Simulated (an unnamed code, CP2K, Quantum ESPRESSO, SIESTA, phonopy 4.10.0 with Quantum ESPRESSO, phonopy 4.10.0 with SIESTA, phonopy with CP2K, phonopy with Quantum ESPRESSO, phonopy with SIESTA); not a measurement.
# NiTe2 (Melonite): modes at Γ in several programs

Aim: the zone-centre modes of NiTe2 (Melonite) from the forces on displaced atoms, in more than one program.

Program: Quantum ESPRESSO 7.5. Level of theory: DFT LDA, scalar-relativistic, plane waves, JTH PAW pseudopotentials (first level). Results are calculated unless marked as measured.

This is a report of a sequence of runs, with most program output left out.

The database entry behind the starting cell differs from later determinations by our own check (c about 0.7 % long), so it need not match the best structure at ambient conditions.

## Step 1: The structure

The structure is trigonal, space group P-3m1 (No. 164). The conventional cell has a = 3.861 Å, b = 3.861 Å, c = 5.297 Å, α = 90.00°, β = 90.00°, γ = 120.00°. Ni has 6 Te at 2.59 Å nearest. Nearest to Te lie 3 Ni at 2.59 Å. Farther neighbours and most contacts between anions are not listed.

## Step 2: A first look

A cheap run with smearing and empty bands tells whether the crystal has a gap, which sets the smearing width and the k meshes later on.

This step: DFT LDA, scalar-relativistic, plane waves, PAW; PAW set soft_1 (unnamed code).

input.yaml reads:

```yaml
crystal:
  lattice:
    - [3.861, 0.0, 0.0]
    - [-1.9305, 3.34372408, 0.0]
    - [0.0, 0.0, 5.297]
  atoms:
    - { symbol: Ni, position: [0.0, 0.0, 0.0] }
    - { symbol: Te, position: [0.33333333, 0.66666667, 0.25] }
    - { symbol: Te, position: [0.66666667, 0.33333333, 0.75] }
kpoints:
  mp_grid: { grid: [6, 6, 4] }
hamiltonian:
  xc: lda
  pseudopotentials: { kind: paw, paw: { folder: soft_1 }, xc_functional: pbe }
scf:
  occupations: { method: gaussian, width: 0.1 }
output:
  forces: true
  stress: true
  eigenvalues: true
```

Run with:

```console
dft run input.yaml --threads 4 --pin off --max-ram 9216MiB --backend cpu --events-out ev --progress --plain --runs-dir out
```

It took 1.1 s on 4 threads of Arm Neoverse V2, shared host; peak memory 0.35 GiB; 3.6 s of CPU time.

Numbers from this step:

- pressure: -5.534 GPa
- volume per atom: 22.79 Å³
- gap on the k-mesh: 0 eV

No gap opens on this mesh, so smearing is kept; the start stands at -5.5 GPa.

## Step 3: The level's own cell, Quantum ESPRESSO LDA

A level has its own equilibrium cell, which is sought here; levels that aren't relaxed below take the first one's cell. Plane waves with JTH PAW potentials: the basis doesn't move with the atoms and converges with the cutoff.

This step: DFT LDA, scalar-relativistic, plane waves, JTH PAW pseudopotentials (Quantum ESPRESSO 7.5).

relax.py reads:

```python
import os
import numpy as np
from ase.io import read, write
from ase.calculators.espresso import Espresso, EspressoProfile
from ase.constraints import FixSymmetry
from ase.optimize import BFGS
from ase.filters import FrechetCellFilter

def calculator(label):
    return Espresso(profile=EspressoProfile(command='mpirun -n 4 pw.x -nk 4', pseudo_dir=os.path.abspath('pseudo')), directory=label,
                    pseudopotentials={'Ni': 'Ni.upf', 'Te': 'Te.upf'}, kpts=(12, 12, 8),
                    input_data=dict(ecutwfc=68.0, ecutrho=340.0, occupations='smearing', smearing='fd', degauss=0.00735, conv_thr=1e-10,
                                    mixing_beta=0.7, electron_maxstep=200, tprnfor=True, tstress=True, disk_io='none'))

atoms = read('POSCAR')
atoms.set_constraint(FixSymmetry(atoms, symprec=1e-3))
atoms.calc = calculator('relax')
opt = BFGS(FrechetCellFilter(atoms), trajectory='relax.traj')
if not opt.run(fmax=0.002, steps=80):
    raise RuntimeError('relaxation not converged')
print('cell', atoms.cell.cellpar().round(4), 'volume per atom', round(atoms.get_volume() / len(atoms), 4))
```

POSCAR reads:

```
Ni Te
 1.0000000000000000
     3.8610000000000002    0.0000000000000000    0.0000000000000000
    -1.9305000000000001    3.3437240799999999    0.0000000000000000
     0.0000000000000000    0.0000000000000000    5.2969999999999997
 Ni  Te 
   1   2
Direct
  0.0000000000000000  0.0000000000000000  0.0000000000000000
  0.3333333299999999  0.6666666700000000  0.2500000000000000
  0.6666666699999999  0.3333333300000000  0.7499999999999999
```

Run with:

```console
python relax.py
```

Relaxation path:

| step | energy less that of the first step (eV) | largest force (eV/Å) | volume (Å³) |
| --- | --- | --- | --- |
| 1 | 0.0000 | 0.2636 | 68.38 |
| 2 | -0.0206 | 0.1533 | 67.59 |
| 3 | -0.0385 | 0.3262 | 64.42 |
| 4 | -0.0421 | 0.2662 | 64.52 |
| 5 | -0.0494 | 0.0526 | 64.26 |
| 6 | -0.0473 | 0.0547 | 63.61 |
| 7 | -0.0449 | 0.0546 | 63.24 |
| 8 | -0.0436 | 0.0305 | 63.05 |
| 9 | -0.0430 | 0.0006 | 62.92 |
| 10 | -0.0432 | 0.0293 | 62.83 |
| 11 | -0.0446 | 0.0306 | 62.90 |
| 12 | -0.0460 | 0.0119 | 63.03 |
| 13 | -0.0465 | 0.0016 | 63.08 |

| conventional cell, symmetrised | before | after | change |
| --- | --- | --- | --- |
| a (Å) | 3.861 | 3.800 | -1.6 % |
| b (Å) | 3.861 | 3.800 | -1.6 % |
| c (Å) | 5.297 | 5.045 | -4.7 % |
| volume (Å³/atom) | 22.79 | 21.03 | -7.8 % |

The atoms that moved most (Å, as changes of fractional coordinates times the final cell):

```
atom     dx     dy      dz  length
 Te2  0.000  0.000   0.034   0.034
 Te3  0.000  0.000  -0.034   0.034
```

Final coordinates:

```
Ni Te
1.0
     3.79953    0.00000    0.00000
    -1.89976    3.29049    0.00000
     0.00000    0.00000    5.04541
Ni Te
1 2
Direct
  0.00000 0.00000 0.00000
  0.33333 0.66667 0.25666
  0.66667 0.33333 0.74334
```

Numbers from this step:

```
volume per atom : 21.03 Å³
```

The cutoff is raised for this step, since the stress converges more slowly than the forces and a low one would shrink the cell.

## Step 4: Forces on displaced atoms, Quantum ESPRESSO LDA (own cell)

At the zone centre all cells move alike, so single atoms of the unit cell are moved, by 0.03 Å along the few directions that symmetry leaves unlike.

forces.py reads:

```python
import os
import numpy as np
from ase.io import read, write
from ase.calculators.espresso import Espresso, EspressoProfile
from glob import glob

def calculator(label):
    return Espresso(profile=EspressoProfile(command='mpirun -n 4 pw.x -nk 4', pseudo_dir=os.path.abspath('pseudo')), directory=label,
                    pseudopotentials={'Ni': 'Ni.upf', 'Te': 'Te.upf'}, kpts=(12, 12, 8),
                    input_data=dict(ecutwfc=50.0, ecutrho=250.0, occupations='smearing', smearing='fd', degauss=0.00735, conv_thr=1e-10,
                                    mixing_beta=0.7, electron_maxstep=200, tprnfor=True, tstress=False, disk_io='none'))

forces = []
for name in sorted(glob('POSCAR-*')):
    atoms = read(name, format='vasp')
    atoms.calc = calculator(name.replace('POSCAR', 'disp'))
    forces.append(atoms.get_forces())
    print(name, 'energy', round(atoms.get_potential_energy(), 6), 'eV  largest force', round(float(abs(forces[-1]).max()), 5), 'eV/A', flush=True)
np.save('forces.npy', np.array(forces))
```

POSCAR reads:

```
Ni Te
 1.0000000000000000
     3.7995260855997230    0.0000000000000000    0.0000000000000000
    -1.8997630677998616    3.2904860980372503    0.0000000000000000
     0.0000000000000000    0.0000000000000000    5.0454089999999994
 Ni  Te 
   1   2
Direct
  0.0000000000000000  0.0000000000000000  0.0000000000000000
  0.3333333333333333  0.6666666666666666  0.2566604000000001
  0.6666666666666666  0.3333333333333333  0.7433396000000001
```

displace.py reads:

```python
import phonopy
from phonopy.interface.calculator import read_crystal_structure, write_supercells_with_displacements

cell, info = read_crystal_structure('POSCAR', interface_mode='vasp')
ph = phonopy.Phonopy(cell, supercell_matrix=[1, 1, 1], primitive_matrix='P')
ph.generate_displacements(distance=0.03)
write_supercells_with_displacements('vasp', ph.supercell, ph.supercells_with_displacements)
ph.save('phonopy_disp.yaml')
print(len(ph.supercells_with_displacements), 'displaced supercells of', len(ph.supercell), 'atoms')
```

Run with:

```console
python displace.py
python forces.py
```

Hardware: 4 MPI ranks.

The largest force components lie between 0.18 and 0.20 eV/Å. The forces are taken at 50 Ry, well under the cutoff of the relaxation, so they carry a larger basis error.

## Step 5: Force constants by phonopy, Quantum ESPRESSO LDA (own cell)

Forces over shifts give the constants, symmetry fills in the rest, and the drift of the forces is removed so that the acoustic modes vanish at Γ.

phonons.py reads:

```python
import numpy as np
import phonopy

ph = phonopy.load('phonopy_disp.yaml', produce_fc=False, is_nac=False)
f = np.load('forces.npy')
ph.forces = f - f.mean(axis=1, keepdims=True)
ph.produce_force_constants()
ph.symmetrize_force_constants()
ph.run_qpoints([[0, 0, 0]])
print('THz', np.round(ph.qpoints.frequencies[0], 3))
ph.set_irreps([0, 0, 0], degeneracy_tolerance=0.05)
ph.show_irreps()
```

Run with:

```console
python phonons.py
```

Worked out from the results:

| Property | Result |
| --- | --- |
| highest optical zone-centre mode (no LO-TO term) | 236.8 cm⁻¹ |
| lowest optical zone-centre mode | 95.66 cm⁻¹ |

No LO-TO term; unit eigenvectors of the mass-weighted matrix. Modes at Γ, with each element's share of the kinetic energy:

```
mode  frequency (cm⁻¹)  Ni %  Te %
   1               0.0    19    81
   2               0.0    19    81
   3               0.0    19    81
   4              95.7     0   100
   5              95.7     0   100
   6             155.2     0   100
   7             218.5    81    19
   8             236.8    81    19
   9             236.8    81    19
```

Displacements in mode 4 (95.7 cm⁻¹), the largest set to 1:
```
Ni1  0.00  0.00  0.00
Te2 -0.64 -1.00  0.00
Te3  0.64  1.00  0.00
```

Displacements in mode 6 (155.2 cm⁻¹), the largest set to 1:
```
Ni1  0.00  0.00  0.00
Te2  0.00  0.00  1.00
Te3  0.00  0.00 -1.00
```

The lowest optical mode at Γ lies at 96 cm⁻¹.

## Step 6: The level's own cell, SIESTA LDA SZP

A level has its own equilibrium cell, which is sought here; levels that aren't relaxed below take the first one's cell. Strictly confined atomic orbitals (SZP) keep the basis small; forces then carry an error of the basis and a ripple from the real-space grid.

This step: DFT LDA, numerical atomic orbitals (SZP), PseudoDojo norm-conserving pseudopotentials converted to PSML (SIESTA 5.4.2).

relax.py reads:

```python
import os
import numpy as np
from ase.io import read, write
from ase.units import Rydberg
from ase.calculators.siesta import Siesta
from ase.calculators.siesta.parameters import Species
from ase.constraints import FixSymmetry
from ase.optimize import BFGS
from ase.filters import FrechetCellFilter

def calculator(label):
    return Siesta(label='siesta', directory=label, command='mpirun -n 4 siesta < PREFIX.fdf > PREFIX.out', xc='PW92', basis_set='SZP',
                  energy_shift=0.01 * Rydberg, mesh_cutoff=800 * Rydberg, spin='non-polarized', pseudo_path=os.path.abspath('pseudo'), symlink_pseudos=True,
                  species=[Species(symbol=e, basis_set='SZP', pseudopotential=e + '.psml') for e in ['Ni', 'Te']],
                  fdf_arguments={'kgrid.MonkhorstPack': ['12 0 0 0.0', '0 12 0 0.0', '0 0 8 0.0'], 'SCF.DM.Tolerance': 1e-6, 'MaxSCFIterations': 200, 'SCF.MustConverge': True,
                                 'ElectronicTemperature': '0.1 eV', 'SCF.Mixer.Weight': 0.2, 'SCF.Mixer.History': 8, 'Diag.ParallelOverK': True,
                                 'Grid.CellSampling': ['0.5 0.5 0.0', '0.5 0.0 0.5', '0.0 0.5 0.5']})

atoms = read('POSCAR')
atoms.set_constraint(FixSymmetry(atoms, symprec=1e-3))
atoms.calc = calculator('relax')
opt = BFGS(FrechetCellFilter(atoms), trajectory='relax.traj')
if not opt.run(fmax=0.002, steps=80):
    raise RuntimeError('relaxation not converged')
print('cell', atoms.cell.cellpar().round(4), 'volume per atom', round(atoms.get_volume() / len(atoms), 4))
```

POSCAR is that of step 4.

Run with:

```console
python relax.py
```

Relaxation path:

```csv
step,energy less that of the first step (eV),largest force (eV/Å),volume (Å³)
1,0.0000,0.3093,63.08
2,-0.0035,0.2272,63.17
3,-0.0090,0.0246,63.42
4,-0.0097,0.0467,63.40
5,-0.0121,0.0876,63.16
6,-0.0127,0.0612,63.03
7,-0.0129,0.0276,63.00
8,-0.0131,0.0042,63.03
9,-0.0132,0.0154,63.14
10,-0.0133,0.0114,63.23
11,-0.0133,0.0025,63.26
12,-0.0133,0.0003,63.26
```

```csv
"conventional cell, symmetrised",before,after,change
a (Å),3.800,3.770,-0.8 %
b (Å),3.800,3.770,-0.8 %
c (Å),5.045,5.140,+1.9 %
volume (Å³/atom),21.03,21.09,+0.3 %
```

The atoms that moved most (Å, as changes of fractional coordinates times the final cell):

| atom | dx | dy | dz | length |
| --- | --- | --- | --- | --- |
| Te2 | 0.000 | 0.000 | 0.018 | 0.018 |
| Te3 | 0.000 | 0.000 | -0.018 | 0.018 |

Final coordinates:

```cif
data_structure
_symmetry_space_group_name_H-M 'P 1'
_symmetry_Int_Tables_number 1
_cell_length_a 3.7698
_cell_length_b 3.7698
_cell_length_c 5.1402
_cell_angle_alpha 90.000
_cell_angle_beta 90.000
_cell_angle_gamma 120.000
_cell_volume 63.26
loop_
_atom_site_label
_atom_site_type_symbol
_atom_site_fract_x
_atom_site_fract_y
_atom_site_fract_z
_atom_site_occupancy
Ni1 Ni 0.00000 0.00000 0.00000 1
Te2 Te 0.33333 0.66667 0.26010 1
Te3 Te 0.66667 0.33333 0.73990 1
```

Worked out from the results:

```
volume per atom : 21.09 Å³
```

Its volume is 0.3 % above that of the first level.

## Step 7: Displaced cells, SIESTA LDA SZP (own cell)

forces.py reads:

```python
import os
import numpy as np
from ase.io import read, write
from ase.units import Rydberg
from ase.calculators.siesta import Siesta
from ase.calculators.siesta.parameters import Species
from glob import glob

def calculator(label):
    return Siesta(label='siesta', directory=label, command='mpirun -n 4 siesta < PREFIX.fdf > PREFIX.out', xc='PW92', basis_set='SZP',
                  energy_shift=0.01 * Rydberg, mesh_cutoff=800 * Rydberg, spin='non-polarized', pseudo_path=os.path.abspath('pseudo'), symlink_pseudos=True,
                  species=[Species(symbol=e, basis_set='SZP', pseudopotential=e + '.psml') for e in ['Ni', 'Te']],
                  fdf_arguments={'kgrid.MonkhorstPack': ['12 0 0 0.0', '0 12 0 0.0', '0 0 8 0.0'], 'SCF.DM.Tolerance': 1e-6, 'MaxSCFIterations': 200, 'SCF.MustConverge': True,
                                 'ElectronicTemperature': '0.1 eV', 'SCF.Mixer.Weight': 0.2, 'SCF.Mixer.History': 8, 'Diag.ParallelOverK': True,
                                 'Grid.CellSampling': ['0.5 0.5 0.0', '0.5 0.0 0.5', '0.0 0.5 0.5']})

forces = []
for name in sorted(glob('POSCAR-*')):
    atoms = read(name, format='vasp')
    atoms.calc = calculator(name.replace('POSCAR', 'disp'))
    forces.append(atoms.get_forces())
    print(name, 'energy', round(atoms.get_potential_energy(), 6), 'eV  largest force', round(float(abs(forces[-1]).max()), 5), 'eV/A', flush=True)
np.save('forces.npy', np.array(forces))
```

POSCAR reads:

```
Ni Te
 1.0000000000000000
     3.7698356013331296    0.0000000000000000    0.0000000000000000
    -1.8849178006665648    3.2647733988454757    0.0000000000000000
     0.0000000000000000    0.0000000000000000    5.1402089000000002
 Ni  Te 
   1   2
Direct
  0.0000000000000000  0.0000000000000000  0.0000000000000000
  0.3333333333333334  0.6666666666666667  0.2601045000000000
  0.6666666666666666  0.3333333333333334  0.7398955000000000
```

displace.py is that of step 4.

Run with:

```console
python displace.py
python forces.py
```

Hardware: 4 MPI ranks.

Worked out from the results:

* net force left over, by displaced cell: 4.40e-4, 5.00e-5, 2.30e-4 eV/Å

The largest force components lie between 0.20 and 0.23 eV/Å.

## Step 8: Force constants by phonopy, SIESTA LDA SZP (own cell)

phonons.py is that of step 5.

Run with:

```console
python phonons.py
```

Numbers from this step:

```
highest optical zone-centre mode (no LO-TO term) : 237.2 cm⁻¹
lowest optical zone-centre mode                  : 111.4 cm⁻¹
```

No LO-TO term; unit eigenvectors of the mass-weighted matrix. The modes at Γ (shares of kinetic energy by element, %):

```csv
mode,frequency (cm⁻¹),Ni %,Te %
1,0.0,19,81
2,0.0,19,81
3,0.0,19,81
4,111.4,0,100
5,111.4,0,100
6,175.4,0,100
7,216.8,81,19
8,237.2,81,19
9,237.2,81,19
```

Displacements in mode 4 (111.4 cm⁻¹), the largest set to 1:
```
Ni1  0.00  0.00  0.00
Te2  0.15  1.00  0.00
Te3 -0.15 -1.00  0.00
```

Displacements in mode 9 (237.2 cm⁻¹), the largest set to 1:
```
Ni1  1.00  0.00  0.00
Te2 -0.23  0.00  0.00
Te3 -0.23  0.00  0.00
```

The highest optical mode goes from 236.8 cm⁻¹ in the first level to 237.2 cm⁻¹, in a cell 0.3 % larger.

## Step 9: The two compared: Quantum ESPRESSO LDA JTH PAW 50 (own cell) and SIESTA LDA SZP (own cell)

Modes are matched by rank at each shared wavevector, so modes of unlike symmetry can be paired where their order differs.

Numbers from this step:

| Item | Value |
| --- | --- |
| root-mean-square difference | 12.28 cm⁻¹ |
| largest difference | 20.2 cm⁻¹ |

Mode numbers are those of the first run; the acoustic modes at Γ are left out. Frequencies side by side, by row:

```csv
q (reciprocal lattice),mode,Quantum ESPRESSO LDA JTH PAW 50 (own cell) (cm⁻¹),SIESTA LDA SZP (own cell) (cm⁻¹)
0 0 0,4,95.66,111.4
0 0 0,5,95.66,111.4
0 0 0,6,155.2,175.4
0 0 0,7,218.5,216.8
0 0 0,8,236.8,237.2
0 0 0,9,236.8,237.2
```

The largest difference on the solved modes is 20.2 cm⁻¹, 8.5 % of the first level's highest frequency, between 155 and 175 cm⁻¹ as paired by rank.

## Step 10: Atoms to rest in the given cell, CP2K LDA DZVP-MOLOPT-SR-GTH

The cell is kept, and the atoms are brought to rest at this level, so that the force constants belong to its own geometry. Gaussian orbitals (DZVP-MOLOPT-SR-GTH) carry the states and a plane-wave grid the density; both limit the forces.

This step: DFT LDA, Gaussian and plane waves, DZVP-MOLOPT-SR-GTH basis, GTH pseudopotentials (CP2K 2026.2).

relax.py reads:

```python
import os
import numpy as np
from ase.io import read, write
from ase.units import Rydberg
from ase.calculators.cp2k import CP2K
from ase.constraints import FixSymmetry
from ase.optimize import BFGS

INP = '''&FORCE_EVAL
 &DFT
  &XC
   &XC_FUNCTIONAL PADE
   &END
  &END
  &MGRID
   REL_CUTOFF 60
  &END
  &QS
   EPS_DEFAULT 1E-12
  &END
  &KPOINTS
   SCHEME MONKHORST-PACK 12 12 8
   GAMMA_CENTERED T
  &END
  &SCF
   EPS_SCF 2E-8
   SCF_GUESS ATOMIC
   ADDED_MOS 8
   &DIAGONALIZATION
   &END
   &MIXING
    METHOD BROYDEN_MIXING
    ALPHA 0.2
    NBUFFER 10
   &END
   &SMEAR
    METHOD FERMI_DIRAC
    ELECTRONIC_TEMPERATURE 1160
   &END
  &END
 &END
&END'''

def calculator(label):
    return CP2K(command='mpirun -n 4 cp2k.psmp -s', label=label, xc=None, basis_set='DZVP-MOLOPT-SR-GTH', basis_set_file='BASIS_MOLOPT',
                potential_file='GTH_POTENTIALS', pseudo_potential='GTH-PADE', cutoff=1200 * Rydberg, max_scf=200,
                stress_tensor=False, print_level='MEDIUM', inp=INP)

atoms = read('POSCAR')
atoms.set_constraint(FixSymmetry(atoms, symprec=1e-3))
atoms.calc = calculator('relax')
opt = BFGS(atoms, trajectory='relax.traj')
if not opt.run(fmax=0.002, steps=80):
    raise RuntimeError('relaxation not converged')
print('cell', atoms.cell.cellpar().round(4), 'volume per atom', round(atoms.get_volume() / len(atoms), 4))
```

POSCAR reads:

```
Ni Te
 1.0000000000000000
     3.7995260855997230    0.0000000000000000    0.0000000000000000
    -1.8997630677998616    3.2904860980372503    0.0000000000000000
     0.0000000000000000    0.0000000000000000    5.0454089999999994
 Ni  Te 
   1   2
Direct
  0.0000000000000000  0.0000000000000000  0.0000000000000000
  0.3333333333333333  0.6666666666666666  0.2566604000000001
  0.6666666666666666  0.3333333333333333  0.7433396000000001
```

Run with:

```console
python relax.py
```

No atom moved by 0.005 Å in the relaxation.

Worked out from the results:

```
volume per atom : 21.03 Å³
```

The free energy falls by 0.0 meV an atom, and the optimiser's largest gradient ends at 0.002 eV/Å.

[end of part 1 of 2]

[Host names and launcher messages were left out of these logs when they were recorded.]

[Logs are printed without paths, hosts, clocks, repeated set-up lines and the standing remarks that a program may print on its own settings, such as how far it seeks lower states.]

[Hosts, paths, dates, database ids (printed as entryN), source tags and the programs' standing remarks are cut or masked in the printed files.]
